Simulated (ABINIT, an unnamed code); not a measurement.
# SnSe2 (P-3m1): Grüneisen parameters, part 3 of 7

Aim: how the phonons of SnSe2 (P-3m1) shift with volume.

ABINIT 10.8.3; DFT LDA, scalar-relativistic, plane waves, HGH norm-conserving pseudopotentials.

So far. Step 3 (Ground state): The cell stands at -1.1 GPa: the relaxation ran with a smoothed and higher cutoff, and the difference is a stress of the finite basis. Step 4 (Linear response at Γ): The acoustic modes at Γ come out as far as 2.9 cm⁻¹ from zero, where they should vanish, a small numerical error.

**5. Modes with the sum rule**

anaddb reads the merged derivatives and imposes the acoustic sum rule.

The input, anaddb.abi:

```
ddb_filepath "gamma_DDB"
output_file "anaddb.abo"
outdata_prefix "anaddb"
asr 1
chneut 1
enunit 2
eivec 1
nph1l 1
qph1l 0.0 0.0 0.0 1.0
```

The input, mrgddb.in:

```
gamma_DDB
merged
2
dfpt_gammao_DDB
gso_DDB
```

Run with:

```bash
> mrgddb < mrgddb.in > mrgddb.log
> OMP_NUM_THREADS=1 anaddb anaddb.abi > anaddb.log
```

Numbers of over 12 decimals in the logs are rounded to 6 here.

anaddb.abo, the main output file:

```text
-outvars_anaddb: echo values of input variables ----------------------

 Miscellaneous information :
      enunit         2
       eivec         1
         asr         1
 First list of wavevector (reduced coord.) :
       nph1l         1
       qph1l
                     0.00000000E+00  0.00000000E+00  0.00000000E+00    1.000E+00

================================================================================

 read the DDB information and perform some checks

  ==== Info on the Cryst% object ====
 Real(R)+Recip(G) space primitive vectors, cartesian coordinates (Bohr,Bohr^-1):
 R(1)=  7.1661763  0.0000000  0.0000000  G(1)=  0.1395444  0.0805660  0.0000000
 R(2)= -3.5830881  6.2060907  0.0000000  G(2)=  0.0000000  0.1611320  0.0000000
 R(3)=  0.0000000  0.0000000 11.1307069  G(3)=  0.0000000  0.0000000  0.0898416
 Unit cell volume ucvol=  4.9502639E+02 bohr^3
 Angles (23,13,12)=  9.00000000E+01  9.00000000E+01  1.20000000E+02 degrees
 Time-reversal symmetry is present
 Reduced atomic positions [iatom, xred, symbol]:
    1)    0.0000000  0.0000000  0.0000000  Sn
    2)    0.3333333  0.6666667  0.2663686  Se
    3)    0.6666667  0.3333333  0.7336314  Se

 DDB file with 3 blocks has been read.

================================================================================

 Treat the first list of vectors

  Phonon wavevector (reduced coordinates) :  0.00000  0.00000  0.00000
 Phonon energies in Hartree :
   0.000000E+00  0.000000E+00  0.000000E+00  5.764758E-04  5.764758E-04
   6.477621E-04  6.477621E-04  8.286654E-04  1.102542E-03
 Phonon energies in meV     :
-  0.000000E+00  0.000000E+00  0.000000E+00  1.568671E+01  1.568671E+01
-  1.762651E+01  1.762651E+01  2.254913E+01  3.000169E+01
 Phonon frequencies in cm-1    :
-  0.000000E+00  0.000000E+00  0.000000E+00  1.265218E+02  1.265218E+02
-  1.421674E+02  1.421674E+02  1.818710E+02  2.419799E+02
 Phonon frequencies in Thz     :
-  0.000000E+00  0.000000E+00  0.000000E+00  3.793028E+00  3.793028E+00
-  4.262070E+00  4.262070E+00  5.452356E+00  7.254375E+00
 Phonon energies in Kelvin  :
-  0.000000E+00  0.000000E+00  0.000000E+00  1.820367E+02  1.820367E+02
-  2.045471E+02  2.045471E+02  2.616718E+02  3.481551E+02

 Eigendisplacements
 (will be given, for each mode : in cartesian coordinates
   for each atom the real part of the displacement vector,
   then the imaginary part of the displacement vector - absolute values smaller than 1.0d-7 are set to zero)
  Mode number    1   Energy    0.000000E+00
 Attention : low frequency mode.
   (Could be unstable or acoustic mode)
-  1  0.00000000E+00  0.00000000E+00 -1.40821934E-03
-     0.00000000E+00  0.00000000E+00  0.00000000E+00
-  2  0.00000000E+00  0.00000000E+00 -1.40821938E-03
-     0.00000000E+00  0.00000000E+00  0.00000000E+00
-  3  0.00000000E+00  0.00000000E+00 -1.40821938E-03
-     0.00000000E+00  0.00000000E+00  0.00000000E+00
  Mode number    2   Energy    0.000000E+00
 Attention : low frequency mode.
   (Could be unstable or acoustic mode)
-  1  0.00000000E+00 -1.40821877E-03  0.00000000E+00
-     0.00000000E+00  0.00000000E+00  0.00000000E+00
-  2  0.00000000E+00 -1.40821980E-03  0.00000000E+00
-     0.00000000E+00  0.00000000E+00  0.00000000E+00
-  3  0.00000000E+00 -1.40821980E-03  0.00000000E+00
-     0.00000000E+00  0.00000000E+00  0.00000000E+00
  Mode number    3   Energy    0.000000E+00
 Attention : low frequency mode.
   (Could be unstable or acoustic mode)
-  1  1.40821877E-03  0.00000000E+00  0.00000000E+00
-     0.00000000E+00  0.00000000E+00  0.00000000E+00
-  2  1.40821980E-03  0.00000000E+00  0.00000000E+00
-     0.00000000E+00  0.00000000E+00  0.00000000E+00
-  3  1.40821980E-03  0.00000000E+00  0.00000000E+00
-     0.00000000E+00  0.00000000E+00  0.00000000E+00
  Mode number    4   Energy    5.764758E-04
-  1  0.00000000E+00  0.00000000E+00  0.00000000E+00
-     0.00000000E+00  0.00000000E+00  0.00000000E+00
-  2  0.00000000E+00 -1.86380890E-03  0.00000000E+00
-     0.00000000E+00  0.00000000E+00  0.00000000E+00
-  3  0.00000000E+00  1.86380890E-03  0.00000000E+00
-     0.00000000E+00  0.00000000E+00  0.00000000E+00
  Mode number    5   Energy    5.764758E-04
-  1  0.00000000E+00  0.00000000E+00  0.00000000E+00
-     0.00000000E+00  0.00000000E+00  0.00000000E+00
-  2  1.86380890E-03  0.00000000E+00  0.00000000E+00
-     0.00000000E+00  0.00000000E+00  0.00000000E+00
-  3 -1.86380890E-03  0.00000000E+00  0.00000000E+00
-     0.00000000E+00  0.00000000E+00  0.00000000E+00
  Mode number    6   Energy    6.477621E-04
-  1  0.00000000E+00  1.62422190E-03  0.00000000E+00
-     0.00000000E+00  0.00000000E+00  0.00000000E+00
-  2  0.00000000E+00 -1.22094251E-03  0.00000000E+00
-     0.00000000E+00  0.00000000E+00  0.00000000E+00
-  3  0.00000000E+00 -1.22094251E-03  0.00000000E+00
-     0.00000000E+00  0.00000000E+00  0.00000000E+00
  Mode number    7   Energy    6.477621E-04
-  1  1.62422190E-03  0.00000000E+00  0.00000000E+00
-     0.00000000E+00  0.00000000E+00  0.00000000E+00
-  2 -1.22094251E-03  0.00000000E+00  0.00000000E+00
-     0.00000000E+00  0.00000000E+00  0.00000000E+00
-  3 -1.22094251E-03  0.00000000E+00  0.00000000E+00
-     0.00000000E+00  0.00000000E+00  0.00000000E+00
  Mode number    8   Energy    8.286654E-04
;  1  0.00000000E+00  0.00000000E+00  0.00000000E+00
;     0.00000000E+00  0.00000000E+00  0.00000000E+00
;  2  0.00000000E+00  0.00000000E+00  1.86380890E-03
;     0.00000000E+00  0.00000000E+00  0.00000000E+00
;  3  0.00000000E+00  0.00000000E+00 -1.86380890E-03
;     0.00000000E+00  0.00000000E+00  0.00000000E+00
  Mode number    9   Energy    1.102542E-03
;  1  0.00000000E+00  0.00000000E+00  1.62422141E-03
;     0.00000000E+00  0.00000000E+00  0.00000000E+00
;  2  0.00000000E+00  0.00000000E+00 -1.22094300E-03
;     0.00000000E+00  0.00000000E+00  0.00000000E+00
;  3  0.00000000E+00  0.00000000E+00 -1.22094300E-03
;     0.00000000E+00  0.00000000E+00  0.00000000E+00

 Analysis of degeneracies and characters (maximum tolerance=1.00E-06 a.u.)
 For each vibration mode, or group of modes if degenerate,
 the characters are given for each symmetry operation (see the list in the log file).
 Symmetry characters of vibration mode #   1
       degenerate with vibration modes #   2 to    3
  3.0 -3.0  1.0 -1.0  0.0 -0.0  1.0 -1.0 -0.0  0.0  1.0 -1.0
 Symmetry characters of vibration mode #   4
        degenerate with vibration mode #   5
  2.0  2.0  0.0  0.0 -1.0 -1.0 -0.0 -0.0 -1.0 -1.0  0.0  0.0
 Symmetry characters of vibration mode #   6
        degenerate with vibration mode #   7
  2.0 -2.0  0.0  0.0 -1.0  1.0  0.0 -0.0 -1.0  1.0 -0.0  0.0
 Symmetry characters of vibration mode #   8
  1.0  1.0  1.0  1.0  1.0  1.0  1.0  1.0  1.0  1.0  1.0  1.0
 Symmetry characters of vibration mode #   9
  1.0 -1.0  1.0 -1.0  1.0 -1.0  1.0 -1.0  1.0 -1.0  1.0 -1.0
-
```

Hardware: 1 thread of AMD EPYC 9R45, shared host.

This step gave:

* lowest optical zone-centre mode: 126.5 cm⁻¹

No LO-TO term; unit eigenvectors of the mass-weighted matrix, from anaddb's displacements. The modes at Γ (shares of kinetic energy by element, %):

```csv
mode,frequency (cm⁻¹),Sn %,Se %
1,0.0,43,57
2,0.0,43,57
3,0.0,43,57
4,126.5,0,100
5,126.5,0,100
6,142.2,57,43
7,142.2,57,43
8,181.9,0,100
9,242.0,57,43
```

Displacements in mode 5 (126.5 cm⁻¹), the largest set to 1:
```
Sn1  0.00  0.00  0.00
Se2  1.00  0.00  0.00
Se3 -1.00  0.00  0.00
```

Displacements in mode 7 (142.2 cm⁻¹), the largest set to 1:
```
Sn1  1.00  0.00  0.00
Se2 -0.75  0.00  0.00
Se3 -0.75  0.00  0.00
```

The rule moves no optical mode by more than 0.1 cm⁻¹.

**6. Phonons on a q mesh**

Linear response treats each wavevector in the unit cell, with no supercell; the 3×3×1 mesh fixes the range of the force constants to be had.

The input, dfpt_q.abi:

```
ndtset 2

# wavevectors
qpt1 0.3333333333 0.0 0.0
qpt2 0.3333333333 0.3333333333 0.0

# displacements
getwfk_filepath "gso_WFK"
getwfq_filepath "gso_WFK"
kptopt 3
nqpt 1
rfphon 1
rfatpol 1 3
rfdir 1 1 1
tolvrs 1.0d-10
prtwf 0

# basis, mesh and filling
ecut 20.0
ixc 7
ngkpt 9 9 6
nshiftk 1
shiftk 0.0 0.0 0.0
istwfk *1
occopt 7
tsmear 0.001
nband 14
nstep 100
diemac 9.0
prtebands 0
prtgsr 0
useylm 1

# cell and atoms
acell 7.166176297 7.166176297 11.13070691
rprim 
    1.0 0.0 0.0
    -0.5 0.8660254038 0.0
    0.0 0.0 1.0
ntypat 2
znucl 50 34
natom 3
typat 1 2 2
xred 
    0.0 0.0 0.0
    1/3 2/3 0.2663685906
    2/3 1/3 0.7336314094
pp_dirpath "./pseudo"
pseudos "Sn.hgh, Se.hgh"
```

Run with:

```bash
> OMP_NUM_THREADS=1 mpirun -n 8 abinit dfpt_q.abi > dfpt_q.log
```

dfpt_q.abo, the main output file:

```text
[banners, grids, parts of the stress and lines that vanish by symmetry left out]
- input  file    -> dfpt_q.abi
- output file    -> dfpt_q.abo
- root for input  files -> dfpt_qi
[...]
DATASET    1 : space group P-3 m 1 (#164); Bravais hP (primitive hexag.)
[...]
nfft =       43200          nkpt =         486
[...]
DATASET    2 : space group P-3 m 1 (#164); Bravais hP (primitive hexag.)
[...]
nfft =       43200          nkpt =         486
[...]
== DATASET  1 ==================================================================
[...]
cutoff_energies: {ecut:  20.0, pawecutdg:  -1.0, }
[...]
Exchange-correlation functional for the present dataset will be:
  LDA: Perdew-Wang 92 LSD fit to Ceperley-Alder data - ixc=7
[...]
Perturbation : displacement of atom   1   along direction   1
[...]
-ETOT  1   284.55410861164      2.144E+02 8.571E-01 2.868E+06
 ETOT  2   69.152210973821     -2.154E+02 4.594E-01 5.372E+05
 ETOT  3   9.577715     -5.957E+01 5.226E-02 3.050E+04
 ETOT  4   6.096461     -3.481E+00 2.118E-03 9.782E+02
 ETOT  5   5.969927     -1.265E-01 3.352E-04 4.154E+01
[...]
At SCF step   14       vres2   =  5.47E-12 < tolvrs=  1.00E-10 =>converged.
[...]
Perturbation : displacement of atom   1   along direction   2
[...]
-ETOT  1   9.253186     -4.383E+01 2.713E-01 1.380E+04
[...]
At SCF step   11       vres2   =  1.96E-11 < tolvrs=  1.00E-10 =>converged.
[...]
Perturbation : displacement of atom   1   along direction   3
[...]
-ETOT  1   101.79502156325     -4.060E+01 1.033E+00 3.362E+05
[...]
At SCF step   14       vres2   =  3.01E-12 < tolvrs=  1.00E-10 =>converged.
[...]
Perturbation : displacement of atom   2   along direction   1
[...]
-ETOT  1   1204.0960882693      8.757E+02 1.398E+00 1.147E+07
[...]
At SCF step   16       vres2   =  7.23E-12 < tolvrs=  1.00E-10 =>converged.
[...]
Perturbation : displacement of atom   2   along direction   2
[...]
-ETOT  1   74.323052290364     -2.155E+02 4.935E-01 1.285E+05
[...]
Perturbation : displacement of atom   2   along direction   3
[...]
-ETOT  1   440.73908649359     -2.988E+02 1.190E+00 1.272E+06
[...]
Phonon wavevector (reduced coordinates) :  0.33333  0.00000  0.00000
 Phonon energies in Hartree :
[...]
Phonon frequencies in cm-1    :
-  4.638917E+01  6.278227E+01  1.059240E+02  1.117720E+02  1.555710E+02
-  1.556878E+02  1.648860E+02  1.758513E+02  2.143493E+02
[...]
== DATASET  2 ==================================================================
[...]
cutoff_energies: {ecut:  20.0, pawecutdg:  -1.0, }
[...]
Exchange-correlation functional for the present dataset will be:
  LDA: Perdew-Wang 92 LSD fit to Ceperley-Alder data - ixc=7
[...]
Perturbation : displacement of atom   1   along direction   1
[...]
-ETOT  1   91.518721735431      2.561E+01 4.384E-01 3.305E+05
[...]
Perturbation : displacement of atom   1   along direction   3
[...]
-ETOT  1   41.603385631582     -9.395E+01 1.217E+00 8.759E+04
[...]
Perturbation : displacement of atom   2   along direction   1
[...]
-ETOT  1   346.52157938409      2.782E+01 1.021E+00 1.230E+06
[...]
At SCF step   14       vres2   =  3.24E-11 < tolvrs=  1.00E-10 =>converged.
[...]
Perturbation : displacement of atom   2   along direction   3
[...]
-ETOT  1   266.18649260279     -4.580E+02 9.285E-01 5.727E+05
[...]
ETOT 11   9.112736     -8.868E-12 3.607E-11 5.595E-09
 ETOT 12   9.112736     -6.480E-12 1.540E-12 1.597E-11
 At SCF step   12       vres2   =  1.60E-11 < tolvrs=  1.00E-10 =>converged.
[...]
Phonon wavevector (reduced coordinates) :  0.33333  0.33333  0.00000
 Phonon energies in Hartree :
[...]
Phonon frequencies in cm-1    :
-  4.698385E+01  1.093106E+02  1.093106E+02  1.468233E+02  1.497318E+02
-  1.497318E+02  1.550476E+02  1.851150E+02  1.851150E+02
[...]
strten1     0.0000000000E+00  0.0000000000E+00  0.0000000000E+00
           strten2     0.0000000000E+00  0.0000000000E+00  0.0000000000E+00
================================================================================
```

Numbers from this step:

```
lowest mode on the q mesh (acoustic ones at the zone centre apart) : 46.39 cm⁻¹
```

Frequencies (cm⁻¹) before the sum rule at the irreducible wavevectors but Γ, which is solved apart; negative means imaginary. Frequencies by wavevector:

```csv
q (fractions),star,mode 1,mode 2,mode 3,mode 4,mode 5,mode 6,mode 7,mode 8,mode 9
0.3333 0 0,6,46.39,62.78,105.9,111.8,155.6,155.7,164.9,175.8,214.3
0.3333 0.3333 0,2,46.98,109.3,109.3,146.8,149.7,149.7,155.1,185.1,185.1
```

(Part 3 of 7 ends here.)

[Host names and launcher messages were left out of these logs when they were recorded.]

[Logs are printed without paths, hosts, clocks, repeated set-up lines and the standing remarks that a program may print on its own settings, such as how far it seeks lower states.]

[Hosts, paths, dates, database ids (printed as entryN), source tags and the programs' standing remarks are cut or masked in the printed files.]
